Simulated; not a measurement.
# Cd2TeSe: band edges against volume, part 3 of 4

Aim: follow the gap, extrema and masses of Cd2TeSe with volume. The cell was relaxed beforehand at this level; its volume lies 3.0 % under that of the starting entry.

DFT PBEsol, scalar-relativistic, plane waves, PAW.

So far, gap on the ground-state mesh (eV): step 2 (tighter thresholds) 0.404; step 5 (effective masses, V/V0 1.06) 0.291; step 8 (curvature at the band edges, V/V0 1.03) 0.347; step 11 (curvature at the band edges, V/V0 0.97) 0.461.

**13. Bands over the whole zone, V/V0 0.94**

Contents of input.yaml:

```yaml
crystal:
  lattice:
    - [4.3618457573, 0.0, 0.0]
    - [0.0, 4.3618457573, 0.0]
    - [0.0, 0.0, 6.1367214206]
  atoms:
    - { symbol: Cd, position: [0.5, 0.0, 0.7683186339] }
    - { symbol: Cd, position: [0.0, 0.5, 0.2316813661] }
    - { symbol: Te, position: [0.0, 0.0, 0.5] }
    - { symbol: Se, position: [0.5, 0.5, 0.0] }
kpoints:
  mp_grid: { grid: [8, 8, 6] }
  band_path:
    path:
      - [[0.0, 0.0, 0.0], [0.0, 0.5, 0.0], [0.5, 0.5, 0.0], [0.0, 0.0, 0.0], [0.0, 0.0, 0.5], [0.0, 0.5, 0.5], [0.5, 0.5, 0.5], [0.0, 0.0, 0.5]]
      - [[0.0, 0.5, 0.0], [0.0, 0.5, 0.5]]
      - [[0.5, 0.5, 0.0], [0.5, 0.5, 0.5]]
    npoints: 8
hamiltonian:
  xc: pbesol
scf:
  occupations: { method: gaussian, width: 0.01 }
  n_extra_bands: 10
output:
  eigenvalues: true
  boltztrap: { nscf_kmesh: [10, 10, 8] }
checkpoint:
  read: start.run
  write: ck
  compress: false
  write_wavefunctions: false
  write_every: 100000
```

The run is started by

```sh
> dft run input.yaml --threads 4 --pin off --max-ram 8192MiB --backend cpu --events-out ev --progress --plain --runs-dir out
```

Numbers of over 12 decimals in the logs are rounded to 6 here.

Log:

```text
[...]
Crystal: 4 atoms, lattice volume = 116.755 Å³
Basis set: ecut = 420 eV, 2301 PW (Γ)
Bands: 46, of which v1, the nominal top of the filled ones, is band 36 counted from 1 (35 counted from 0)
Symmetry: 8 space group operations
[...]
k-points: 60 of 384 (time reversal used)
[...]
--- Band table (eV; the first three rows and the last of 60) ---
  k-point 0: bands = [... 32 lower, 6.0698, 8.2309, 8.3095, 8.3095, 8.8284, 10.9905, 11.3239, 13.4087, ... 6 higher]
  k-point 1: bands = [... 32 lower, 6.1682, 7.4212, 8.1278, 8.1278, 9.6658, 11.0922, 11.4283, 13.0310, ... 6 higher]
  k-point 2: bands = [... 32 lower, 6.4265, 6.4428, 7.7191, 7.7191, 10.6388, 11.4200, 11.6198, 12.3599, ... 6 higher]
  k-point 59: bands = [... 32 lower, 5.6283, 5.7130, 5.7130, 5.8372, 12.8276, 12.9490, 12.9490, 13.3340, ... 6 higher]
[key lines of the parts left out:]
SCF converged after 3 iterations
Free energy (F): -28695.625353 eV
Fermi energy:    8.568999 eV
```

Run time: 21 s. Hardware: 4 threads of Arm Neoverse V2, shared host; peak memory 0.62 GiB; 82 s of CPU time.

**14. Curvature at the band edges, V/V0 0.94**

input.yaml, the sections that differ from step 13:

```yaml
kpoints:
  mp_grid: { grid: [8, 8, 6] }
output:
  eigenvalues: true
  eigenstates:
    kpoints:
      - [0.0, 0.0, 0.0]
      - [0.005553675, 0.0, 0.0]
      - [0.0, 0.005553675, 0.0]
      - [0.0, 0.0, 0.007813516]
      - [0.003927041, 0.003927041, 0.0]
      - [0.003927041, -0.003927041, 0.0]
      - [0.003927041, 0.0, 0.00552499]
      - [0.003927041, 0.0, -0.00552499]
      [... 151 more points cut here ...]
# crystal, hamiltonian, scf, checkpoint: as in step 13
```

Log:

```text
[...]
Crystal: 4 atoms, lattice volume = 116.755 Å³
Basis set: ecut = 420 eV, 2301 PW (Γ)
Bands: 46, of which v1, the nominal top of the filled ones, is band 36 counted from 1 (35 counted from 0)
Symmetry: 8 space group operations
[...]
k-points: 60 of 384 (time reversal used)
[...]
--- Band table (eV; the first three rows and the last of 60) ---
  k-point 0: bands = [... 32 lower, 6.0698, 8.2309, 8.3095, 8.3095, 8.8284, 10.9905, 11.3239, 13.4087, ... 6 higher]
  k-point 1: bands = [... 32 lower, 6.1682, 7.4212, 8.1278, 8.1278, 9.6658, 11.0922, 11.4283, 13.0310, ... 6 higher]
  k-point 2: bands = [... 32 lower, 6.4265, 6.4428, 7.7191, 7.7191, 10.6388, 11.4200, 11.6198, 12.3599, ... 6 higher]
  k-point 59: bands = [... 32 lower, 5.6283, 5.7130, 5.7130, 5.8372, 12.8276, 12.9490, 12.9490, 13.3340, ... 6 higher]
[key lines of the parts left out:]
SCF converged after 3 iterations
Free energy (F): -28695.625353 eV
Fermi energy:    8.568999 eV
```

Elapsed: 23 s, on 4 threads; peak memory 0.71 GiB; 91 s of CPU time.

Principal masses from central differences at 0.008 and 0.03 1/Å; none where several bands meet, where no mass tensor could be fitted or where the gap at the point is too small for a parabola. Band extrema:

| band | point | k1 | k2 | k3 | valleys in the zone | degeneracy | E - E_VBM (eV) | direct gap there (eV) | m1 (m_e) | m2 (m_e) | m3 (m_e) | DOS mass of one valley (m_e) | conductivity mass (m_e) | non-parabolicity (1/eV) |
| --- | --- | --- | --- | --- | --- | --- | --- | --- | --- | --- | --- | --- | --- | --- |
| conduction | Γ | 0 | 0 | 0 | 1 | 1 | 0.519 | 0.519 | 0.0538 | 0.0538 | 0.0554 | 0.0544 | 0.0544 | 1.8 |
| valence | Γ | 0 | 0 | 0 | 1 | 2 | 0 | 0.519 | - | - | - | - | - | - |
| valence | R | 0 | -0.5 | -0.5 | 2 | 1 | -0.4934 | 2.06 | 0.157 | 1.95 | 8.31 | 1.37 | 0.429 | - |

At V/V0 = 0.94 the gap is 0.52 eV, from Γ to Γ, against 0.46 eV (Γ to Γ) at 0.97.

**15. Another volume, V/V0 0.9**

The next volume of the series.

The cell differs from the one that the last finished run ended in (a 4.362 → 4.298 Å, b 4.362 → 4.298 Å, c 6.137 → 6.052 Å).

Contents of input.yaml:

```yaml
crystal:
  lattice:
    - [4.2977176279, 0.0, 0.0]
    - [0.0, 4.2977176279, 0.0]
    - [0.0, 0.0, 6.0522368749]
  atoms:
    - { symbol: Cd, position: [0.5, 0.0, 0.7675690906] }
    - { symbol: Cd, position: [0.0, 0.5, 0.2324309094] }
    - { symbol: Te, position: [0.0, 0.0, 0.5] }
    - { symbol: Se, position: [0.5, 0.5, 0.0] }
kpoints:
  mp_grid: { grid: [8, 8, 6] }
hamiltonian:
  xc: pbesol
scf:
  occupations: { method: gaussian, width: 0.02 }
output:
  forces: true
  stress: true
  eigenvalues: true
relax:
  adjacent_minimum: "off"
  f_tol: 0.001
  max_steps: 60
  cell: { stress_tol: 0.02, fix: [volume] }
```

Log:

```text
[...]
Crystal: 4 atoms, lattice volume = 111.787 Å³
Basis set: ecut = 420 eV, 2173 PW (Γ), exchange–correlation on 60×60×90 points (8 copies of the dense FFT grid, shifted against one another)
Bands: 44, of which v1, the nominal top of the filled ones, is band 36 counted from 1 (35 counted from 0)
Symmetry: 8 space group operations
[...]
k-points: 60 of 384 (time reversal used)
[...]
--- Relaxed structure (5 steps of the walk, 5 accepted, 1 SCFs on fresh bases) ---
[...]
cell:  # Å, volume = 111.7871 Å³
    - [4.306647, 0, 1.2366816491851839e-18]
    - [0, 4.306647, 0]
    - [1.7415500337019515e-18, 0, 6.027165]
  atoms:
    - { symbol: Cd, position: [0.500000, 0, 0.768881] }
    - { symbol: Cd, position: [0, 0.500000, 0.231119] }
    - { symbol: Te, position: [0, 0, 0.5] }
    - { symbol: Se, position: [0.500000, 0.500000, 0] }
[key lines of the parts left out:]
SCF converged after 6 iterations
Free energy (F): -28695.479265 eV
Fermi energy:    9.290568 eV
P = ⅓ Tr σ = 6.2321 GPa (62.321 kbar)
```

Wall time 38 s (4 threads); peak memory 0.59 GiB.

**16. Bands over the whole zone, V/V0 0.9**

Contents of input.yaml:

```yaml
crystal:
  lattice:
    - [4.3066473611, 0.0, 0.0]
    - [0.0, 4.3066473611, 0.0]
    - [0.0, 0.0, 6.0271645503]
  atoms:
    - { symbol: Cd, position: [0.5, 0.0, 0.7688810357] }
    - { symbol: Cd, position: [0.0, 0.5, 0.2311189643] }
    - { symbol: Te, position: [0.0, 0.0, 0.5] }
    - { symbol: Se, position: [0.5, 0.5, 0.0] }
kpoints:
  mp_grid: { grid: [8, 8, 6] }
  band_path:
    path:
      - [[0.0, 0.0, 0.0], [0.0, 0.5, 0.0], [0.5, 0.5, 0.0], [0.0, 0.0, 0.0], [0.0, 0.0, 0.5], [0.0, 0.5, 0.5], [0.5, 0.5, 0.5], [0.0, 0.0, 0.5]]
      - [[0.0, 0.5, 0.0], [0.0, 0.5, 0.5]]
      - [[0.5, 0.5, 0.0], [0.5, 0.5, 0.5]]
    npoints: 8
hamiltonian:
  xc: pbesol
scf:
  occupations: { method: gaussian, width: 0.01 }
  n_extra_bands: 10
output:
  eigenvalues: true
  boltztrap: { nscf_kmesh: [10, 10, 8] }
checkpoint:
  read: start.run
  write: ck
  compress: false
  write_wavefunctions: false
  write_every: 100000
```

Log:

```text
[...]
Crystal: 4 atoms, lattice volume = 111.787 Å³
Basis set: ecut = 420 eV, 2165 PW (Γ)
Bands: 46, of which v1, the nominal top of the filled ones, is band 36 counted from 1 (35 counted from 0)
Symmetry: 8 space group operations
[...]
k-points: 60 of 384 (time reversal used)
[...]
--- Band table (eV; the first three rows and the last of 60) ---
  k-point 0: bands = [... 32 lower, 6.5675, 8.9273, 8.9902, 8.9902, 9.5905, 11.5884, 11.9636, 14.0702, ... 6 higher]
  k-point 1: bands = [... 32 lower, 6.6742, 8.1124, 8.7896, 8.7896, 10.4215, 11.7042, 12.0843, 13.6777, ... 6 higher]
  k-point 2: bands = [... 32 lower, 6.9550, 7.1043, 8.3412, 8.3412, 11.3582, 12.0906, 12.3314, 12.9843, ... 6 higher]
  k-point 59: bands = [... 32 lower, 6.0905, 6.2183, 6.2183, 6.3107, 13.4955, 13.8006, 13.8006, 14.0487, ... 6 higher]
[key lines of the parts left out:]
SCF converged after 3 iterations
Free energy (F): -28695.479275 eV
Fermi energy:    9.290399 eV
```

It took 19 s on 4 threads; peak memory 0.6 GiB; 76 s of CPU time.

**17. Curvature at the band edges, V/V0 0.9**

input.yaml, the sections that differ from step 16:

```yaml
kpoints:
  mp_grid: { grid: [8, 8, 6] }
output:
  eigenvalues: true
  eigenstates:
    kpoints:
      - [0.0, 0.0, 0.0]
      - [0.005483394, 0.0, 0.0]
      - [0.0, 0.005483394, 0.0]
      - [0.0, 0.0, 0.007674024]
      - [0.003877345, 0.003877345, 0.0]
      - [0.003877345, -0.003877345, 0.0]
      - [0.003877345, 0.0, 0.005426355]
      - [0.003877345, 0.0, -0.005426355]
      [... 204 more points cut here ...]
# crystal, hamiltonian, scf, checkpoint: as in step 16
```

Log:

```text
[...]
Crystal: 4 atoms, lattice volume = 111.787 Å³
Basis set: ecut = 420 eV, 2165 PW (Γ)
Bands: 46, of which v1, the nominal top of the filled ones, is band 36 counted from 1 (35 counted from 0)
Symmetry: 8 space group operations
[...]
k-points: 60 of 384 (time reversal used)
[...]
--- Band table (eV; the first three rows and the last of 60) ---
  k-point 0: bands = [... 32 lower, 6.5675, 8.9273, 8.9902, 8.9902, 9.5905, 11.5884, 11.9636, 14.0702, ... 6 higher]
  k-point 1: bands = [... 32 lower, 6.6742, 8.1124, 8.7896, 8.7896, 10.4215, 11.7042, 12.0843, 13.6777, ... 6 higher]
  k-point 2: bands = [... 32 lower, 6.9550, 7.1043, 8.3412, 8.3412, 11.3582, 12.0906, 12.3314, 12.9843, ... 6 higher]
  k-point 59: bands = [... 32 lower, 6.0905, 6.2183, 6.2183, 6.3107, 13.4955, 13.8006, 13.8006, 14.0487, ... 6 higher]
[key lines of the parts left out:]
SCF converged after 3 iterations
Free energy (F): -28695.479275 eV
Fermi energy:    9.290399 eV
```

Wall time 27 s (4 threads); peak memory 0.79 GiB.

Principal masses from central differences at 0.008 and 0.03 1/Å; none where several bands meet, where no mass tensor could be fitted or where the gap at the point is too small for a parabola. Band extrema:

| band | point | k1 | k2 | k3 | valleys in the zone | degeneracy | E - E_VBM (eV) | direct gap there (eV) | m1 (m_e) | m2 (m_e) | m3 (m_e) | DOS mass of one valley (m_e) | conductivity mass (m_e) | non-parabolicity (1/eV) |
| --- | --- | --- | --- | --- | --- | --- | --- | --- | --- | --- | --- | --- | --- | --- |
| conduction | Γ | 0 | 0 | 0 | 1 | 1 | 0.6004 | 0.6004 | 0.0607 | 0.0615 | 0.0615 | 0.0613 | 0.0613 | 1.6 |
| conduction | R | 0 | -0.5 | -0.5 | 2 | 1 | 1.581 | 2.131 | 0.177 | 0.232 | 0.352 | 0.244 | 0.234 | - |
| valence | Γ | 0 | 0 | 0 | 1 | 2 | 0 | 0.6004 | - | - | - | - | - | - |
| valence | R | 0 | -0.5 | -0.5 | 2 | 1 | -0.5503 | 2.131 | 0.153 | 1.85 | 7.59 | 1.29 | 0.416 | - |

At V/V0 = 0.9 the gap is 0.60 eV, from Γ to Γ, against 0.52 eV (Γ to Γ) at 0.94.

**18. Another volume, V/V0 0.85**

The next volume of the series.

The cell differs from the one that the last finished run ended in (a 4.307 → 4.217 Å, b 4.307 → 4.217 Å, c 6.027 → 5.938 Å).

Contents of input.yaml:

```yaml
crystal:
  lattice:
    - [4.2166091789, 0.0, 0.0]
    - [0.0, 4.2166091789, 0.0]
    - [0.0, 0.0, 5.9380163541]
  atoms:
    - { symbol: Cd, position: [0.5, 0.0, 0.7675690906] }
    - { symbol: Cd, position: [0.0, 0.5, 0.2324309094] }
    - { symbol: Te, position: [0.0, 0.0, 0.5] }
    - { symbol: Se, position: [0.5, 0.5, 0.0] }
kpoints:
  mp_grid: { grid: [8, 8, 6] }
hamiltonian:
  xc: pbesol
scf:
  occupations: { method: gaussian, width: 0.02 }
output:
  forces: true
  stress: true
  eigenvalues: true
  write_density: true
  write_potential: true
  elf: true
  volumetric_format: npy
relax:
  adjacent_minimum: "off"
  f_tol: 0.001
  max_steps: 60
  cell: { stress_tol: 0.02, fix: [volume] }
```

Log:

```text
[...]
Crystal: 4 atoms, lattice volume = 105.577 Å³
Basis set: ecut = 420 eV, 2039 PW (Γ), exchange–correlation on 60×60×80 points (8 copies of the dense FFT grid, shifted against one another)
Bands: 44, of which v1, the nominal top of the filled ones, is band 36 counted from 1 (35 counted from 0)
Symmetry: 8 space group operations
[...]
k-points: 60 of 384 (time reversal used)
[...]
--- Relaxed structure (8 steps of the walk, 8 accepted, 1 SCFs on fresh bases) ---
[...]
cell:  # Å, volume = 105.5767 Å³
    - [4.259177, 0, 0]
    - [0, 4.259177, 0.0]
    - [0, 0.0, 5.819917]
  atoms:
    - { symbol: Cd, position: [0.5, 0, 0.770041] }
    - { symbol: Cd, position: [0, 0.5, 0.229959] }
    - { symbol: Te, position: [0, 0.0, 0.5] }
    - { symbol: Se, position: [0.5, 0.5, 0] }
[key lines of the parts left out:]
SCF converged after 7 iterations
Free energy (F): -28695.150099 eV
Fermi energy:    10.281166 eV
P = ⅓ Tr σ = 10.9592 GPa (109.592 kbar)
```

Wall time 55 s (4 threads); peak memory 0.58 GiB.

The relaxation ends with a largest force component of 1.1e-4 eV/Å.

**19. Band mesh and path, V/V0 0.85**

Contents of input.yaml:

```yaml
crystal:
  lattice:
    - [4.2591765345, 0.0, 0.0]
    - [0.0, 4.2591765345, 0.0]
    - [0.0, 0.0, 5.8199172109]
  atoms:
    - { symbol: Cd, position: [0.5, 0.0, 0.7700414078] }
    - { symbol: Cd, position: [0.0, 0.5, 0.2299585922] }
    - { symbol: Te, position: [0.0, 0.0, 0.5] }
    - { symbol: Se, position: [0.5, 0.5, 0.0] }
kpoints:
  mp_grid: { grid: [8, 8, 6] }
  band_path:
    path:
      - [[0.0, 0.0, 0.0], [0.0, 0.5, 0.0], [0.5, 0.5, 0.0], [0.0, 0.0, 0.0], [0.0, 0.0, 0.5], [0.0, 0.5, 0.5], [0.5, 0.5, 0.5], [0.0, 0.0, 0.5]]
      - [[0.0, 0.5, 0.0], [0.0, 0.5, 0.5]]
      - [[0.5, 0.5, 0.0], [0.5, 0.5, 0.5]]
    npoints: 8
hamiltonian:
  xc: pbesol
scf:
  occupations: { method: gaussian, width: 0.01 }
  n_extra_bands: 10
output:
  eigenvalues: true
  boltztrap: { nscf_kmesh: [10, 10, 8] }
checkpoint:
  read: start.run
  write: ck
  compress: false
  write_wavefunctions: false
  write_every: 100000
```

Log:

```text
[...]
Crystal: 4 atoms, lattice volume = 105.577 Å³
Basis set: ecut = 420 eV, 2051 PW (Γ)
Bands: 46, of which v1, the nominal top of the filled ones, is band 36 counted from 1 (35 counted from 0)
Symmetry: 8 space group operations
[...]
k-points: 60 of 384 (time reversal used)
[...]
--- Band table (eV; the first three rows and the last of 60) ---
  k-point 0: bands = [... 32 lower, 7.2054, 9.9136, 9.9136, 9.9332, 10.6292, 12.3798, 12.7344, 14.9966, ... 6 higher]
  k-point 1: bands = [... 32 lower, 7.3268, 9.0990, 9.6833, 9.6833, 11.4543, 12.5243, 12.8990, 14.5641, ... 6 higher]
  k-point 2: bands = [... 32 lower, 7.6472, 8.0632, 9.1708, 9.1708, 12.2828, 13.0302, 13.2802, 13.8180, ... 6 higher]
  k-point 59: bands = [... 32 lower, 6.7317, 6.9350, 6.9350, 6.9416, 14.4868, 15.0360, 15.0360, 15.1241, ... 6 higher]
[key lines of the parts left out:]
SCF converged after 3 iterations
Free energy (F): -28695.150107 eV
Fermi energy:    10.281169 eV
```

It took 18 s on 4 threads; peak memory 0.59 GiB; 71 s of CPU time.

[end of part 3 of 4]

[Launcher and loader lines and one remark on files are left out of these logs.]

[Logs are printed without paths, hosts, clocks, repeated set-up lines and the standing remarks that a program may print on its own settings, such as how far it seeks lower states.]

[Hosts, paths, dates, database ids (printed as entryN), source tags and the programs' standing remarks are cut or masked in the printed files.]
